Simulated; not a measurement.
# CdNi3N (Pm-3m): a soft mode frozen in, part 2 of 3

Wanted: the energy along a soft mode of CdNi3N (Pm-3m) and the structure at the end.

DFT PBEsol, scalar-relativistic, plane waves, PAW; PAW set soft_1.

So far, highest frequency on the path or at a solved wavevector (cm⁻¹): step 2 (the dispersion) 591. Also lowest frequency on the path (cm⁻¹): step 2 -58.1.

## 5. Energy along the mode, all amplitudes (two of the runs are shown above)

An imaginary frequency means negative curvature, so the energy should fall and then rise again as anharmonic terms take over.

Numbers from this step:

| Property | Result |
| --- | --- |
| depth at the lowest point sampled | 0.369 meV/atom |
| largest atomic shift at that point | 0.04 Å |

Table of energy from the parent by largest atomic shift:

| largest atomic shift (Å) | energy from the parent (meV/atom) |
| --- | --- |
| 0.0000 | 0 |
| 0.0400 | -0.369 |
| 0.0800 | 0.009 |
| 0.1400 | 6.94 |

Displacement at unit largest shift by atom:

| atom | x (Å) | y (Å) | z (Å) | size |
| --- | --- | --- | --- | --- |
| Cd1 | 0.00 | 0.84 | 0.00 | 0.84 |
| Cd2 | 0.00 | -0.84 | 0.00 | 0.84 |
| Ni3 | 0.00 | 0.00 | 1.00 | 1.00 |
| Ni4 | 0.00 | 0.00 | -1.00 | 1.00 |
| Ni5 | 0.00 | 0.00 | 0.00 | 0.00 |
| Ni6 | 0.00 | 0.00 | 0.00 | 0.00 |
| Ni7 | 1.00 | 0.00 | 0.00 | 1.00 |
| Ni8 | -1.00 | 0.00 | 0.00 | 1.00 |
| N9 | 0.00 | 0.00 | 0.00 | 0.00 |
| N10 | 0.00 | 0.00 | 0.00 | 0.00 |

The lowest of the steps tried is at 0.04 Å, 0.369 meV/atom below the parent; the bottom of the well need not coincide with a step.

## 6. Relaxing from the distorted cell

Starting from the lowest point found, all atoms and the cell are let go, so that strain and other modes of the same symmetry can join in.

input.yaml reads:

```yaml
crystal:
  lattice:
    - [3.7969817204, 3.7969817204, 0.0]
    - [3.7969817204, 0.0, 3.7969817204]
    - [3.7969817204, 0.0, -3.7969817204]
  atoms:
    - { symbol: Cd, position: [0.0089062906, -0.0044531453, -0.0044531453] }
    - { symbol: Cd, position: [-0.0089062906, 0.5044531453, 0.5044531453] }
    - { symbol: Ni, position: [0.5, 0.0052673417, 0.4947326583] }
    - { symbol: Ni, position: [0.5, 0.4947326583, 0.0052673417] }
    - { symbol: Ni, position: [0.0, 0.0, 0.5] }
    - { symbol: Ni, position: [0.0, 0.5, 0.0] }
    - { symbol: Ni, position: [0.5, 0.0052673417, 1.0052673417] }
    - { symbol: Ni, position: [0.5, 0.4947326583, 0.4947326583] }
    - { symbol: "N", position: [0.5, 0.25, 0.75] }
    - { symbol: "N", position: [0.5, 0.75, 0.25] }
kpoints:
  mp_grid: { grid: [10, 10, 10] }
hamiltonian:
  xc: pbesol
  pseudopotentials: { kind: paw, paw: { folder: soft_1 }, xc_functional: pbe }
scf:
  occupations: { method: methfessel_paxton, width: 0.2 }
output:
  forces: true
  stress: true
  eigenvalues: true
relax:
  adjacent_minimum: "off"
  f_tol: 0.002
  max_steps: 120
  cell: { stress_tol: 0.03 }
```

On the command line:

```bash
$ dft run input.yaml --threads 4 --pin off --max-ram 10240MiB --backend cpu --events-out ev --progress --plain --runs-dir out
```

Numbers of over 12 decimals in the logs are rounded to 6 here.

The log of the run:

```text
[...]
Crystal: 10 atoms, lattice volume = 109.483 Å³
Basis set: ecut = 420 eV, 2109 PW (Γ), exchange–correlation on 72×72×72 points (8 copies of the dense FFT grid, shifted against one another)
Bands: 95, of which v1, the nominal top of the filled ones, is band 79 counted from 1 (78 counted from 0)
Symmetry: 16 space group operations
[...]
k-points: 102 of 1000
[...]
SCF iter   1: F=—  HF=-51958.776723 eV  |F-HF|=—  |Δ(HF+E_count)|=         —  Δρ=1.12e-1  dr2=1.05e1  ethr=3.10e-3  ⟨swp⟩=5.0  Hψ=29094  notcnv=0  defer=74
[...]
SCF iter  10: F=-51956.565336 eV  HF=-51956.565336 eV  |F-HF|=1.04e-8  |Δ(HF+E_count)|=   8.30e-8  S|Δr|=    0.00e0  Δρ=3.07e-6  dr2=1.04e-8  ethr=6.33e-11  ⟨swp⟩=10.0  Hψ=44063  notcnv=0
SCF 1 converged in 10 iterations: F = -51956.565336 eV  dr2 = 1.04e-8
[...]
relax step   1: F+E_penalty+E_count = -51956.56533589 eV  Δ(F+E_penalty+E_count) = +0.000e0 eV  max|allowed force component| = 4.671e-2 eV/Å  Δτ_max = 0.0000 Å  P = -0.010 GPa  Ω = 109.483 Å³  (10 SCF iters, dr2 threshold 1.00e-7 eV, accepted)
Crystal: 10 atoms, lattice volume = 109.478 Å³
[...]
iter 1 solved again at ethr=1.86e-8 eV; its pass at ethr=3.10e-3 eV (dr2=2.94e-5 eV) is discarded
[...]
SCF iter   4: F=-51956.565642 eV  HF=-51956.565642 eV  |F-HF|=4.63e-8  |Δ(HF+E_count)|=   5.36e-8  S|Δr|=    0.00e0  Δρ=8.32e-6  dr2=7.13e-8  ethr=8.63e-11  ⟨swp⟩=5.9  Hψ=39251  notcnv=0
SCF 2 converged in 4 iterations: F = -51956.565642 eV  dr2 = 7.13e-8
relax step   2: F+E_penalty+E_count = -51956.56564164 eV  Δ(F+E_penalty+E_count) = -3.058e-4 eV  max|allowed force component| = 1.419e-2 eV/Å  Δτ_max = 0.0046 Å  P = -0.006 GPa  Ω = 109.478 Å³  energy of the carried Pulay correction = +4.460e-6 eV  (4 SCF iters, dr2 threshold 1.36e-7 eV, accepted)
Crystal: 10 atoms, lattice volume = 109.471 Å³
[...]
SCF iter   6: F=-51956.565855 eV  HF=-51956.565855 eV  |F-HF|=8.43e-9  |Δ(HF+E_count)|=   1.59e-9  S|Δr|=    0.00e0  Δρ=3.46e-6  dr2=8.71e-9  ethr=7.96e-12  ⟨swp⟩=4.5  Hψ=35413  notcnv=0
SCF 3 converged in 6 iterations: F = -51956.565855 eV  dr2 = 8.71e-9
[...]
relax step   3: F+E_penalty+E_count = -51956.56585477 eV  Δ(F+E_penalty+E_count) = -2.131e-4 eV  max|allowed force component| = 2.211e-2 eV/Å  Δτ_max = 0.0046 Å  P = +0.005 GPa  Ω = 109.471 Å³  energy of the carried Pulay correction = +1.169e-5 eV  (6 SCF iters, dr2 threshold 1.26e-8 eV, accepted)
[...]
relax step   4: F+E_penalty+E_count = -51956.56617195 eV  Δ(F+E_penalty+E_count) = -3.172e-4 eV  max|allowed force component| = 2.368e-2 eV/Å  Δτ_max = 0.0081 Å  P = +0.017 GPa  Ω = 109.463 Å³  energy of the carried Pulay correction = +1.994e-5 eV  (7 SCF iters, dr2 threshold 3.06e-8 eV, accepted)
[...]
relax step   5: F+E_penalty+E_count = -51956.56629555 eV  Δ(F+E_penalty+E_count) = -1.236e-4 eV  max|allowed force component| = 3.833e-3 eV/Å  Δτ_max = 0.0043 Å  P = -0.010 GPa  Ω = 109.479 Å³  energy of the carried Pulay correction = +3.326e-6 eV  (6 SCF iters, dr2 threshold 3.50e-8 eV, accepted)
[...]
relax step   6: F+E_penalty+E_count = -51956.56630249 eV  Δ(F+E_penalty+E_count) = -6.938e-6 eV  max|allowed force component| = 4.463e-5 eV/Å  Δτ_max = 0.0004 Å  P = -0.001 GPa  Ω = 109.475 Å³  energy of the carried Pulay correction = +8.323e-6 eV  (5 SCF iters, dr2 threshold 9.18e-10 eV, accepted)
[...]
SCF iter   1: F=—  HF=-51956.566299 eV  |F-HF|=—  |Δ(HF+E_count)|=         —  Δρ=2.39e-6  dr2=1.07e-9  ethr=4.96e-8  ⟨swp⟩=3.1  Hψ=58104  notcnv=0
eigensolver tolerance schedule: the retry pair's looser diagonalisation over-reported the residual by 73381.05 of it (diagonalisation noise at an unbounded share of the residual, at the tolerance the schedule requests for it); recorded, not acted on — ethr = c·dr2/N_el stays at c = 1.0e-1
SCF iter   2: F=—  HF=-51956.566282 eV  |F-HF|=—  |Δ(HF+E_count)|=   1.63e-5  S|Δr|=    0.00e0  Δρ=1.33e-6  dr2=4.75e-10  ethr=1.00e-12  ⟨swp⟩=4.0  Hψ=27193  notcnv=0
[...]
SCF iter   4: F=-51956.566282 eV  HF=-51956.566282 eV  |F-HF|=0.00e0  |Δ(HF+E_count)|=  4.37e-11  S|Δr|=    0.00e0  Δρ=6.89e-8  dr2=1.05e-11  ethr=1.00e-12  ⟨swp⟩=5.8  Hψ=38515  notcnv=0
SCF 7 converged in 4 iterations: F = -51956.566282 eV  dr2 = 1.05e-11
relax step   7: F+E_penalty+E_count = -51956.56628245 eV  Δ(F+E_penalty+E_count) = +2.004e-5 eV  max|allowed force component| = 3.864e-5 eV/Å  Δτ_max = 0.0000 Å  P = -0.001 GPa  Ω = 109.475 Å³  stress off target by 1.23e-3 GPa  SCF on the basis re-selected at this cell (its energy is not comparable with the rows above)  (4 SCF iters)
basis re-selected at this cell: Δ(F+E_penalty+E_count) = +2.004e-5 eV, ΔP = -0.000 GPa vs the last step (what re-selecting the basis moved, of the pressure what is left beyond the Pulay correction that the steps carried, after the strain that the cell walked since its last selection, with what the two solves' SCF thresholds leave and, on support functions, any second-order correction that the steps lacked; it is no m [...]
SCF converged after 4 iterations
[...]
Free energy (F): -51956.566282 eV
[...]
Internal energy: -51956.589635 eV  (E = F + TS)
E sigma→0 (E₀):  -51956.572121 eV
Entropy (-TS):   0.023352 eV (2.335 meV/atom)
Fermi energy:    18.017607 eV
[...]
--- Forces (eV/Å), atoms counted from 1 ---
  atom   1  Cd    -0.00000000     0.00003864     0.00000000
  atom   2  Cd     0.00000000    -0.00003864     0.00000000
  atom   3  Ni     0.00000000    -0.00000000    -0.00001043
  atom   4  Ni     0.00000000     0.00000000     0.00001043
  atom   5  Ni     0.00000000     0.00000000     0.00000000
  atom   6  Ni     0.00000000     0.00000000     0.00000000
  atom   7  Ni    -0.00001043     0.00000000     0.00000000
  atom   8  Ni     0.00001043     0.00000000     0.00000000
  atom   9  N      0.00000000     0.00000000    -0.00000000
  atom  10  N      0.00000000     0.00000000     0.00000000
  max |Σ_I F_I| component: 4.12e-18 eV/Å
--- Stress (GPa, compression-positive) ---
       -0.001075       0.000000       0.000000
        0.000000      -0.001229       0.000000
        0.000000       0.000000      -0.001075
  P = ⅓ Tr σ = -0.0011 GPa (-0.011 kbar)
--- Band table (eV; the first three rows and the last of 102) ---
  k-point 0: bands = [... 75 lower, 17.3901, 17.3976, 17.3976, 17.4157, 17.6041, 19.0850, 19.0850, 19.1043, ... 12 higher]
  k-point 1: bands = [... 75 lower, 17.4050, 17.4103, 17.5589, 17.5677, 17.5834, 19.1363, 19.1448, 19.2976, ... 12 higher]
  k-point 2: bands = [... 75 lower, 17.4767, 17.4876, 17.5319, 17.8870, 17.8912, 19.3299, 19.3317, 19.6149, ... 12 higher]
  k-point 101: bands = [... 75 lower, 17.4845, 17.4845, 17.8251, 17.8504, 17.8504, 18.1318, 19.6328, 20.4560, ... 12 higher]
--- Relaxed structure (6 steps of the walk, 6 accepted, 1 SCFs on fresh bases) ---
  F+E_penalty+E_count = -51956.56628245 eV   max|allowed force component| = 3.864e-5 eV/Å   (the final SCF, on the basis selected at the relaxed cell)
  cell:  # Å, volume = 109.4745 Å³
    - [3.795622, 3.799419, 0]
    - [3.795622, 0, 3.795622]
    - [3.795622, 0, -3.795622]
  atoms:
    - { symbol: Cd, position: [0.013840, -0.00692021, -0.00692021] }
    - { symbol: Cd, position: [-0.013840, 0.506920, 0.506920] }
    - { symbol: Ni, position: [0.5, 0.00708011, 0.492920] }
    - { symbol: Ni, position: [0.5, 0.492920, 0.00708011] }
    - { symbol: Ni, position: [0, 0.0, 0.5] }
    - { symbol: Ni, position: [0, 0.5, 0.0] }
    - { symbol: Ni, position: [0.5, 0.00708011, 1.007080] }
    - { symbol: Ni, position: [0.5, 0.492920, 0.492920] }
    - { symbol: N, position: [0.5, 0.25, 0.75] }
    - { symbol: N, position: [0.5, 0.750000, 0.250000] }
```

Elapsed: 1.8 min, on 4 threads of Arm Neoverse V2, shared host; peak memory 1.1 GiB.

Step by step:

| step | energy less that of the first step (eV) | largest force component (eV/Å) | pressure (GPa) | volume (Å³) |
| --- | --- | --- | --- | --- |
| 1 | 0.0000 | 0.0467 | -0.01 | 109.48 |
| 2 | -0.0003 | 0.0142 | -0.01 | 109.48 |
| 3 | -0.0005 | 0.0221 | 0.00 | 109.47 |
| 4 | -0.0008 | 0.0237 | 0.02 | 109.46 |
| 5 | -0.0010 | 0.0038 | -0.01 | 109.48 |
| 6 | -0.0010 | 0.0000 | 0.00 | 109.47 |
| 7* | -0.0009 | 0.0000 | 0.00 | 109.47 |

Relaxation steps marked * repeat the geometry before them on a plane-wave basis chosen anew for their cell, so energy and pressure can jump there.

The run keeps the 16 symmetry operations that it works with, so distortions that break them were not tested.

| conventional cell, symmetrised | before | after | change |
| --- | --- | --- | --- |
| a (Å) | 5.370 | 5.368 | -0.0 % |
| b (Å) | 5.370 | 5.368 | -0.0 % |
| c (Å) | 7.594 | 7.599 | +0.1 % |
| volume (Å³/atom) | 10.95 | 10.95 | -0.0 % |

The atoms that moved most (Å, as changes of fractional coordinates times the final cell):

| atom | dx | dy | dz | length |
| --- | --- | --- | --- | --- |
| Cd2 | 0.000 | -0.019 | 0.000 | 0.019 |
| Cd1 | 0.000 | 0.019 | 0.000 | 0.019 |
| Ni8 | -0.014 | 0.000 | 0.000 | 0.014 |
| Ni7 | 0.014 | 0.000 | 0.000 | 0.014 |
| Ni3 | 0.000 | 0.000 | 0.014 | 0.014 |
| Ni4 | 0.000 | 0.000 | -0.014 | 0.014 |

This step gave:

```
pressure : -0.001126 GPa
```

The distorted start has space group I4/mmm; the relaxation ends in I4/mmm.

## 7. The new phase in its own primitive cell

The relaxed structure is symmetrised, reduced to its primitive cell and relaxed tightly, as its phonons need.

input.yaml, the sections that differ from step 6:

```yaml
crystal:
  lattice:
    - [-2.6839102786, 2.6839102786, 3.7994185787]
    - [2.6839102786, -2.6839102786, 3.7994185787]
    - [2.6839102786, 2.6839102786, -3.7994185787]
  atoms:
    - { symbol: Cd, position: [0.7569202052, 0.7569202052, 0.0] }
    - { symbol: Cd, position: [0.2430797948, 0.2430797948, 0.0] }
    - { symbol: Ni, position: [0.2570801146, 0.7429198854, 0.0] }
    - { symbol: Ni, position: [0.7429198854, 0.2570801146, 0.0] }
    - { symbol: Ni, position: [0.25, 0.75, 0.5] }
    - { symbol: Ni, position: [0.75, 0.25, 0.5] }
    - { symbol: Ni, position: [0.7429198854, 0.7429198854, 0.4858397708] }
    - { symbol: Ni, position: [0.2570801146, 0.2570801146, 0.5141602292] }
    - { symbol: "N", position: [0.0, 0.5, 0.5] }
    - { symbol: "N", position: [0.5, 0.0, 0.5] }
relax:
  adjacent_minimum: "off"
  f_tol: 0.001
  max_steps: 60
  cell: { stress_tol: 0.01 }
# kpoints, hamiltonian, scf, output: as in step 6
```

The log of the run:

```text
[...]
Crystal: 10 atoms, lattice volume = 109.475 Å³
Basis set: ecut = 420 eV, 2109 PW (Γ), exchange–correlation on 72×72×72 points (8 copies of the dense FFT grid, shifted against one another)
Bands: 95, of which v1, the nominal top of the filled ones, is band 79 counted from 1 (78 counted from 0)
Symmetry: 16 space group operations
[...]
k-points: 102 of 1000
[...]
- { symbol: Ni, position: [0.2570801146, 0.7429198854, 0.0] }
    - { symbol: Ni, position: [0.7429198854, 0.2570801146, 0.0] }
    - { symbol: Ni, position: [0.250000, 0.75, 0.500000] }
    - { symbol: Ni, position: [0.75, 0.250000, 0.500000] }
    - { symbol: Ni, position: [0.7429198854, 0.7429198854, 0.4858397708] }
    - { symbol: Ni, position: [0.2570801146, 0.2570801146, 0.5141602292] }
    - { symbol: N, position: [0.0, 0.5, 0.5] }
    - { symbol: N, position: [0.5, 0.0, 0.5] }
[key lines of the parts left out:]
SCF converged after 6 iterations
Free energy (F): -51956.566282 eV
Fermi energy:    18.017607 eV
P = ⅓ Tr σ = -0.0011 GPa (-0.011 kbar)
```

The job ended after 37 s (4 threads; peak memory 1.1 GiB).

Little changed from the start: no atom moved by 0.005 Å and no cell edge by 0.1 %.

This step gave:

| Item | Value |
| --- | --- |
| pressure | -0.001127 GPa |

The largest force component left is 0.037 meV/Å and the pressure is -0.001 GPa, within the tolerances set. The cell now holds 10.95 Å³/atom.

(Continued in part 3 of 3.)

[Logs are printed without paths, hosts, clocks, repeated set-up lines and the standing remarks that a program may print on its own settings, such as how far it seeks lower states.]

[Hosts, paths, dates, database ids (printed as entryN), source tags and the programs' standing remarks are cut or masked in the printed files.]
